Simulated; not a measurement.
## Charge state 0 of V_O (site 2) in K2MoO4 (C2/m)

One charge state (0) of a vacancy in K2MoO4 (C2/m), run in a cell of 56 host atoms with 1 O taken out.

Calculated with an electronic-structure code; plane-wave PAW DFT, PBEsol; relaxation and single points of a defect supercell.

**1. Set-up**

The cell holds 55 atoms: 16 K, 8 Mo and 31 O. Its edges and angles: a = 9.638 Å, b = 11.282 Å, c = 13.703 Å, α = 44.1°, β = 91.4°, γ = 81.4°. It derives from K2MoO4 (space group C2/m). Nearest the centre at fractional (0.637, 0.725, 0.363): Mo23 at 1.77 Å, K15 at 2.65 Å, K11 at 2.75 Å, O36 at 2.90 Å, O29 at 2.90 Å, O54 at 2.94 Å, K5 at 3.19 Å, K8 at 3.19 Å.

The host's dielectric constants go in as inputs: (2.71, 2.75, 2.72) for the electrons alone, principal values (5.40, 6.49, 13.84) with the ions, from a response run on this crystal (DFPT, PBEsol) at that run's own cell.

The cell's shortest repeat is 9.6 Å.

**2. Geometry, PBEsol**

Each atom starts 0.05 Å or so off its site in a random direction: a symmetric start keeps its symmetry, and would miss off-centre moves and Jahn–Teller distortions. Forces are taken at one point at (¼, ¼, ¼).

q0.relax/input.yaml

```yaml
crystal:
  lattice:
    - [-3.24276049, 6.0559037, 6.76040207]
    - [9.04886798, 0.0, 6.73828767]
    - [12.29162847, 6.0559037, -0.0221144]
  atoms:
    - { symbol: K, position: [0.13761593, 0.62723073, 0.36238407] }
    - { symbol: K, position: [0.13761593, 0.62723073, 0.86238407] }
    - { symbol: K, position: [0.63761593, 0.12723073, 0.36238407] }
    - { symbol: K, position: [0.63761593, 0.12723073, 0.86238407] }
    - { symbol: K, position: [0.36238407, 0.87276927, 0.13761593] }
    - { symbol: K, position: [0.36238407, 0.87276927, 0.63761593] }
    - { symbol: K, position: [0.86238407, 0.37276927, 0.13761593] }
    - { symbol: K, position: [0.86238407, 0.37276927, 0.63761593] }
    - { symbol: K, position: [0.20372179, 0.04731594, 0.29627821] }
    - { symbol: K, position: [0.20372179, 0.04731594, 0.79627821] }
    - { symbol: K, position: [0.70372179, 0.54731594, 0.29627821] }
    - { symbol: K, position: [0.70372179, 0.54731594, 0.79627821] }
    - { symbol: K, position: [0.29627821, 0.45268406, 0.20372179] }
    - { symbol: K, position: [0.29627821, 0.45268406, 0.70372179] }
    - { symbol: K, position: [0.79627821, 0.95268406, 0.20372179] }
    - { symbol: K, position: [0.79627821, 0.95268406, 0.70372179] }
    - { symbol: Mo, position: [0.47504714, 0.29941831, 0.02495286] }
    - { symbol: Mo, position: [0.47504714, 0.29941831, 0.52495286] }
    - { symbol: Mo, position: [0.97504714, 0.79941831, 0.02495286] }
    - { symbol: Mo, position: [0.97504714, 0.79941831, 0.52495286] }
    - { symbol: Mo, position: [0.02495286, 0.20058169, 0.47504714] }
    - { symbol: Mo, position: [0.02495286, 0.20058169, 0.97504714] }
    - { symbol: Mo, position: [0.52495286, 0.70058169, 0.47504714] }
    - { symbol: Mo, position: [0.52495286, 0.70058169, 0.97504714] }
    - { symbol: O, position: [0.41436176, 0.51096924, 0.34694589] }
    - { symbol: O, position: [0.41436176, 0.51096924, 0.84694589] }
    - { symbol: O, position: [0.91436176, 0.01096924, 0.34694589] }
    - { symbol: O, position: [0.91436176, 0.01096924, 0.84694589] }
    - { symbol: O, position: [0.34694589, 0.72772311, 0.41436176] }
    - { symbol: O, position: [0.34694589, 0.72772311, 0.91436176] }
    - { symbol: O, position: [0.84694589, 0.22772311, 0.41436176] }
    - { symbol: O, position: [0.84694589, 0.22772311, 0.91436176] }
    - { symbol: O, position: [0.08563824, 0.98903076, 0.15305411] }
    - { symbol: O, position: [0.08563824, 0.98903076, 0.65305411] }
    - { symbol: O, position: [0.58563824, 0.48903076, 0.15305411] }
    - { symbol: O, position: [0.58563824, 0.48903076, 0.65305411] }
    - { symbol: O, position: [0.15305411, 0.77227689, 0.08563824] }
    - { symbol: O, position: [0.15305411, 0.77227689, 0.58563824] }
    - { symbol: O, position: [0.65305411, 0.27227689, 0.08563824] }
    - { symbol: O, position: [0.65305411, 0.27227689, 0.58563824] }
    - { symbol: O, position: [0.13656592, 0.22467252, 0.36343408] }
    - { symbol: O, position: [0.13656592, 0.22467252, 0.86343408] }
    - { symbol: O, position: [0.63656592, 0.72467252, 0.86343408] }
    - { symbol: O, position: [0.36343408, 0.27532748, 0.13656592] }
    - { symbol: O, position: [0.36343408, 0.27532748, 0.63656592] }
    - { symbol: O, position: [0.86343408, 0.77532748, 0.13656592] }
    - { symbol: O, position: [0.86343408, 0.77532748, 0.63656592] }
    - { symbol: O, position: [0.47534799, 0.14239928, 0.02465201] }
    - { symbol: O, position: [0.47534799, 0.14239928, 0.52465201] }
    - { symbol: O, position: [0.97534799, 0.64239928, 0.02465201] }
    - { symbol: O, position: [0.97534799, 0.64239928, 0.52465201] }
    - { symbol: O, position: [0.02465201, 0.35760072, 0.47534799] }
    - { symbol: O, position: [0.02465201, 0.35760072, 0.97534799] }
    - { symbol: O, position: [0.52465201, 0.85760072, 0.47534799] }
    - { symbol: O, position: [0.52465201, 0.85760072, 0.97534799] }
  host:
    repeats: [1, 1, 1]
    atoms:
      - { symbol: K, position: [0.13761593, 0.62723073, 0.36238407] }
      - { symbol: K, position: [0.13761593, 0.62723073, 0.86238407] }
      # ... 54 more atoms of the perfect host
basis:
  ecutwfc: 420
  xc_grid: 2
hamiltonian:
  xc: pbesol
kpoints:
  mp_grid: { grid: [1, 1, 1], shift: [0.25, 0.25, 0.25] }
scf:
  occupations: { method: fixed }
  max_iter: 60
output:
  forces: true
  charged_corrections:
    epsilon: [2.71, 2.75, 2.72]
    static_epsilon: [[6.43, 0.0, -0.24], [0.0, 13.84, 0.0], [-0.24, 0.0, 5.46]]
    defect_position: [0.636566, 0.724673, 0.363434]
relax:
  f_tol: 0.02
  max_steps: 80
  random_displacement: { amplitude: 0.05, seed: 2633 }
checkpoint:
  write: "../q0.relax.run"
  compress: false
  write_wavefunctions: true
  write_every: 100000
```

On the command line:

```
> dft run input.yaml --threads 4 --pin off --max-ram 7536MiB --backend cpu --events-out ev --progress --plain --runs-dir out
```

Numbers of over 12 decimals in the logs are rounded to 6 here.

The log of the run:

```text
[... repeated set-up lines and file paths are left out, and long positions are rounded to six places ...]
Engine: dft, aarch64-unknown-linux-gnu
Pseudopotentials: kind: paw
Pseudopotential: K, paw, valence charge 9, recommended cutoff 420 eV (normal), K.paw
Pseudopotential: Mo, paw, valence charge 14, recommended cutoff 420 eV (normal), Mo.paw
Pseudopotential: O, paw, valence charge 6, recommended cutoff 420 eV (normal), O.paw
Functional definition: PBEsol
  exchange = pbesol_x
  correlation = pbesol_c
Crystal: 55 atoms, lattice volume = 1005.578 Å³
Basis set: ecut = 420 eV, 19613 PW (Γ), exchange–correlation on 144×160×192 points (8 copies of the dense FFT grid, shifted against one another)
Bands: 276, of which v1, the nominal top of the filled ones, is band 221 counted from 1 (220 counted from 0)
Symmetry: 1 space group operations
k-points: 1
Non-local potential: K, projectors of the file, l = 0: 3, l = 1: 2, l = 2: 2
Non-local potential: Mo, projectors of the file, l = 0: 3, l = 1: 2, l = 2: 2, l = 3: 1
Non-local potential: O, projectors of the file, l = 0: 2, l = 1: 2, l = 2: 1
PAW form: soft (Blöchl's): semilocal exchange-correlation on the pseudo side does not see the compensation charge
PAW frozen core: K, regenerated for the run's functional, and the local potential with it (the file was generated under x = pbe(κ = 0.804, μ = 0.219515), c = pbe(β = 0.066725))
PAW frozen core: Mo, regenerated for the run's functional, and the local potential with it (the file was generated under x = pbe(κ = 0.804, μ = 0.219515), c = pbe(β = 0.066725))
PAW frozen core: O, regenerated for the run's functional, and the local potential with it (the file was generated under x = pbe(κ = 0.804, μ = 0.219515), c = pbe(β = 0.066725))
PAW one-centre angular grid: K, 110 points (default); XC on 64 Gauss nodes
PAW one-centre angular grid: Mo, 590 points (default); XC on 64 Gauss nodes
PAW one-centre angular grid: O, 110 points (default); XC on 64 Gauss nodes
Initial density: superposition of atomic densities (neutral atoms: chi_scale 0, normalization atom), corrected by the library's trained network
Initial wavefunctions: pseudopotential atomic-orbital guess
Functional: x = pbesol(κ = 0.804, μ = 0.123457), c = pbesol(β = 0.046)
SCF iter   1: F=—  HF=-80856.629848 eV  |F-HF|=—  |Δ(HF+E_count)|=         —  Δρ=1.20e-2  dr2=1.44e0  ethr=1.77e-3  ⟨swp⟩=5.0  Hψ=868  notcnv=0  defer=53
preconditioner: auto → Resta (q_TF=auto, 2.379 Å⁻¹)  ε∞=4.0  [insulator: Δε(μ)=1.299 eV  Ē_g=12.678 eV  n_scr=232 (ndim 8)  ℏωp=21.8 eV  f_vac=0.108  ε∞_Penn≈4.0]
SCF iter   2: F=—  HF=-80856.420715 eV  |F-HF|=—  |Δ(HF+E_count)|=   2.09e-1  Δρ=6.59e-3  dr2=5.66e-1  ethr=3.26e-4  ⟨swp⟩=3.0  Hψ=467  notcnv=0  defer=53
SCF iter   3: F=—  HF=-80856.330531 eV  |F-HF|=—  |Δ(HF+E_count)|=   9.02e-2  Δρ=1.61e-3  dr2=4.76e-2  ethr=1.28e-4  ⟨swp⟩=2.0  Hψ=378  notcnv=0  defer=53
SCF iter   4: F=—  HF=-80856.322458 eV  |F-HF|=—  |Δ(HF+E_count)|=   8.07e-3  Δρ=9.66e-4  dr2=1.56e-2  ethr=1.08e-5  ⟨swp⟩=3.0  Hψ=391  notcnv=0  defer=53
SCF iter   5: F=—  HF=-80856.320377 eV  |F-HF|=—  |Δ(HF+E_count)|=   2.08e-3  Δρ=5.43e-4  dr2=4.83e-3  ethr=3.53e-6  ⟨swp⟩=2.0  Hψ=489  notcnv=0  defer=53
SCF iter   6: F=—  HF=-80856.320020 eV  |F-HF|=—  |Δ(HF+E_count)|=   3.57e-4  Δρ=1.76e-4  dr2=4.99e-4  ethr=1.09e-6  ⟨swp⟩=2.0  Hψ=374  notcnv=0  defer=53
SCF iter   7: F=—  HF=-80856.320078 eV  |F-HF|=—  |Δ(HF+E_count)|=   5.76e-5  Δρ=1.58e-4  dr2=2.91e-4  ethr=1.13e-7  ⟨swp⟩=2.0  Hψ=397  notcnv=0  defer=53
SCF iter   8: F=—  HF=-80856.320068 eV  |F-HF|=—  |Δ(HF+E_count)|=   9.78e-6  Δρ=3.13e-5  dr2=1.24e-5  ethr=6.57e-8  ⟨swp⟩=2.0  Hψ=371  notcnv=0  defer=53
SCF iter   9: F=-80856.320073 eV  HF=-80856.320076 eV  |F-HF|=3.26e-6  |Δ(HF+E_count)|=   7.81e-6  Δρ=2.48e-5  dr2=6.52e-6  ethr=2.26e-9  ⟨swp⟩=4.0  Hψ=716  notcnv=0
SCF 1 converged in 9 iterations: F = -80856.320073 eV  dr2 = 6.52e-6
  greatest PAW one-centre occupation: 0.999 electrons in one spin orbital (limit 2), on the Mo atom at site 21 (counted from 0), in its partial waves of l = 0
relax step   1: F+E_penalty+E_count = -80856.32007285 eV  Δ(F+E_penalty+E_count) = +0.000e0 eV  max|allowed force component| = 4.620e0 eV/Å  Δτ_max = 0.0000 Å  (9 SCF iters, dr2 threshold 1.00e-5 eV, accepted)
[... the SCF cycles and remarks between the steps are left out from here to the last step ...]
relax step   2: F+E_penalty+E_count = -80857.74004295 eV  Δ(F+E_penalty+E_count) = -1.420e0 eV  max|allowed force component| = 6.675e-1 eV/Å  Δτ_max = 0.1945 Å  (7 SCF iters, dr2 threshold 1.00e-4 eV, accepted)
relax step   3: F+E_penalty+E_count = -80857.86299554 eV  Δ(F+E_penalty+E_count) = -1.230e-1 eV  max|allowed force component| = 2.771e-1 eV/Å  Δτ_max = 0.2000 Å  (8 SCF iters, dr2 threshold 2.79e-5 eV, accepted)
relax step   4: F+E_penalty+E_count = -80857.88207350 eV  Δ(F+E_penalty+E_count) = -1.908e-2 eV  max|allowed force component| = 1.779e-1 eV/Å  Δτ_max = 0.1176 Å  (8 SCF iters, dr2 threshold 4.80e-6 eV, accepted)
relax step   5: F+E_penalty+E_count = -80857.89254133 eV  Δ(F+E_penalty+E_count) = -1.047e-2 eV  max|allowed force component| = 3.008e-2 eV/Å  Δτ_max = 0.0469 Å  (7 SCF iters, dr2 threshold 5.45e-6 eV, accepted)
SCF iter   1: F=—  HF=-80857.896103 eV  |F-HF|=—  |Δ(HF+E_count)|=         —  Δρ=1.33e-3  dr2=1.23e-2  ethr=5.26e-5  ⟨swp⟩=5.0  Hψ=583  notcnv=0  defer=53
SCF iter   2: F=—  HF=-80857.894065 eV  |F-HF|=—  |Δ(HF+E_count)|=   2.04e-3  Δρ=7.28e-4  dr2=2.88e-3  ethr=2.78e-6  ⟨swp⟩=2.0  Hψ=437  notcnv=0  defer=52
SCF iter   3: F=—  HF=-80857.894052 eV  |F-HF|=—  |Δ(HF+E_count)|=   1.30e-5  Δρ=4.92e-4  dr2=2.70e-3  ethr=6.52e-7  ⟨swp⟩=2.0  Hψ=436  notcnv=0  defer=50
SCF iter   4: F=—  HF=-80857.893641 eV  |F-HF|=—  |Δ(HF+E_count)|=   4.11e-4  Δρ=9.44e-5  dr2=8.29e-5  ethr=6.10e-7  ⟨swp⟩=2.0  Hψ=373  notcnv=0  defer=47
SCF iter   5: F=—  HF=-80857.893900 eV  |F-HF|=—  |Δ(HF+E_count)|=   2.60e-4  Δρ=3.60e-5  dr2=1.45e-5  ethr=1.88e-8  ⟨swp⟩=2.0  Hψ=321  notcnv=0  defer=47
SCF iter   6: F=—  HF=-80857.893902 eV  |F-HF|=—  |Δ(HF+E_count)|=   1.96e-6  Δρ=2.50e-5  dr2=6.98e-6  ethr=3.28e-9  ⟨swp⟩=2.0  Hψ=402  notcnv=0  defer=47
SCF iter   7: F=—  HF=-80857.893903 eV  |F-HF|=—  |Δ(HF+E_count)|=   4.95e-7  Δρ=8.42e-6  dr2=8.19e-7  ethr=1.58e-9  ⟨swp⟩=2.0  Hψ=380  notcnv=0  defer=47
SCF iter   8: F=—  HF=-80857.893903 eV  |F-HF|=—  |Δ(HF+E_count)|=   3.26e-7  Δρ=3.23e-6  dr2=1.22e-7  ethr=1.85e-10  ⟨swp⟩=2.0  Hψ=421  notcnv=0  defer=47
SCF iter   9: F=-80857.893903 eV  HF=-80857.893903 eV  |F-HF|=1.42e-8  |Δ(HF+E_count)|=   5.89e-8  Δρ=2.10e-6  dr2=5.00e-8  ethr=2.26e-11  ⟨swp⟩=4.0  Hψ=775  notcnv=0
SCF 6 converged in 9 iterations: F = -80857.893903 eV  dr2 = 5.00e-8
relax step   6: F+E_penalty+E_count = -80857.89390322 eV  Δ(F+E_penalty+E_count) = -1.362e-3 eV  max|allowed force component| = 1.548e-2 eV/Å  Δτ_max = 0.0336 Å  (9 SCF iters, accepted)
NSCF: frozen V_eff on 1 k-points
the band table was solved once a step of the walk had ended and its energy, with any forces and stress, was formed, with the checks that follow a solve (1173 applications of the Hamiltonian). They found nothing against the state; [...]
SCF converged after 9 iterations
Free energy (F): -80857.893903 eV
Harris-Foulkes:  -80857.893903 eV  (|F-HF|=1.42e-8)
Internal energy: -80857.893903 eV  (E = F + TS)
E sigma→0 (E₀):  -80857.893903 eV
Fermi energy:    5.992153 eV
--- Per-component energies (eV) ---
  E_band       = -4250.829701
  E_kinetic    = 12968.260227
  E_local      = -36307.380729  (includes V_loc(G=0)·N_el)
  E_nonlocal   = 2857.373247
  E_hartree    = 13136.982388
  E_xc         = -5838.092626
  E_vxc        = -7322.038054  (∫ρ·V_xc dr)
  E_paw        = -42047.554254  (= ΣΔE_a)
  E_vpaw       = -2721.085700  (= ΣTr[D̂ρ^β])
  E_aug_tail   = 0.076091  (compensation charges beyond the density's cutoff)
  E_ewald      = -25632.052729
  E_core_change = 4.494482  (= ΣΔE_core)
  E_smearing   = -0.000000  (= −TS)
  E_closure    = -0.000000  (closes the sum)
  Σ components = -80857.893903   (vs F -80857.893903, Δ=0.00e0)
--- Forces (eV/Å), atoms counted from 1 ---
  atom   1  K      0.00204451    -0.00328249    -0.00051126
  atom   2  K     -0.00492873    -0.00177215    -0.00464119
  [... 2 atoms left out ...]
  atom   5  K      0.00113579    -0.00740116     0.00036729
  [... 2 atoms left out ...]
  atom   8  K      0.00243115     0.00796412    -0.00181262
  [... 2 atoms left out ...]
  atom  11  K     -0.00459775    -0.00036190     0.00105602
  [... 3 atoms left out ...]
  atom  15  K     -0.00244982     0.00186545     0.00293324
  [... 7 atoms left out ...]
  atom  23  Mo    -0.00917582    -0.00375104     0.00711130
  [... 5 atoms left out ...]
  atom  29  O      0.00499787     0.00885368     0.00107873
  [... 6 atoms left out ...]
  atom  36  O      0.00220430    -0.00932686    -0.00156985
  [... 11 atoms left out ...]
  atom  48  O     -0.00505330     0.00720731    -0.00308949
  [... 2 atoms left out ...]
  atom  51  O     -0.00471728    -0.00690671    -0.00256005
  [... 2 atoms left out ...]
  atom  54  O     -0.00060872     0.00064092    -0.00562988
  [... 1 atom left out ...]
  max |Σ_I F_I| component: 2.60e-5 eV/Å
--- Band table (eV) ---
  k-point 0: bands = ["-56.7154", "-56.7040", "-56.7028", "-56.6985", [... 268 left out ...] "11.7464", "11.8026", "11.8872", "11.9407"]
--- Relaxed structure (6 steps of the walk, 6 accepted, 0 SCFs on fresh bases) ---
  F+E_penalty+E_count = -80857.89390322 eV   max|allowed force component| = 1.548e-2 eV/Å
  atoms:
    - { symbol: K, position: [0.141972, 0.625802, 0.364603] }
    - { symbol: K, position: [0.136744, 0.625546, 0.863675] }
    [... 2 atoms left out ...]
    - { symbol: K, position: [0.355872, 0.879855, 0.129949] }
    [... 2 atoms left out ...]
    - { symbol: K, position: [0.871347, 0.364351, 0.645348] }
    [... 2 atoms left out ...]
    - { symbol: K, position: [0.703100, 0.540762, 0.298918] }
    [... 3 atoms left out ...]
    - { symbol: K, position: [0.793018, 0.951124, 0.207904] }
    [... 7 atoms left out ...]
    - { symbol: Mo, position: [0.518942, 0.710220, 0.482598] }
    [... 5 atoms left out ...]
    - { symbol: O, position: [0.358495, 0.741240, 0.395023] }
    [... 6 atoms left out ...]
    - { symbol: O, position: [0.606770, 0.493517, 0.643363] }
    [... 11 atoms left out ...]
    - { symbol: O, position: [0.476764, 0.142112, 0.023286] }
    [... 2 atoms left out ...]
    - { symbol: O, position: [0.976268, 0.641991, 0.523751] }
    [... 2 atoms left out ...]
    - { symbol: O, position: [0.520854, 0.868276, 0.479852] }
    [... 1 atom left out ...]
```

Elapsed: 77 s, on 4 threads of Arm Neoverse V1, shared host; peak memory 1.9 GiB.

Relaxation path:

```
step  energy less that of the first step (eV)  largest force component (eV/Å)
   1                                   0.0000                          4.6201
   2                                  -1.4200                          0.6675
   3                                  -1.5429                          0.2771
   4                                  -1.5620                          0.1779
   5                                  -1.5725                          0.0301
   6                                  -1.5738                          0.0155
```

The atoms that moved most (Å, from the sites as typed, ahead of the random displacement, the mean shift of all atoms taken out):

```
atom      dx      dy      dz  length
 O36  -0.154   0.064   0.176   0.243
 O29  -0.160  -0.053   0.172   0.241
Mo23   0.192   0.004   0.027   0.194
 O54   0.157  -0.001   0.049   0.164
  K8  -0.017   0.096   0.006   0.097
  K5  -0.016  -0.091   0.007   0.093
 K11  -0.032   0.007  -0.046   0.056
 O45   0.027  -0.009   0.042   0.051
```

The largest force component ends at 0.0155 eV/Å, within the tolerance of 0.02 eV/Å. The energy fell by 1.57 eV, counted from the randomly displaced start.

The atoms nearest to the centre after the run:

```
atom  distance (Å)
Mo23         1.935
 K15         2.613
 O29         2.726
 O36         2.739
 K11         2.787
 O54         3.111
  K5         3.274
  K8         3.289
```

(Continued in part 2 of 2.)

[Logs are printed without paths, hosts, clocks, repeated set-up lines and the standing remarks that a program may print on its own settings, such as how far it seeks lower states.]

[Hosts, paths, dates, database ids (printed as entryN), source tags and the programs' standing remarks are cut or masked in the printed files.]

[A defect's name tells the site on which it was built; relaxed atoms can leave that site.]

[For some hosts the program warned that the k-mesh of the response run may be too coarse for force constants and the static dielectric constant; such warnings are not shown here.]
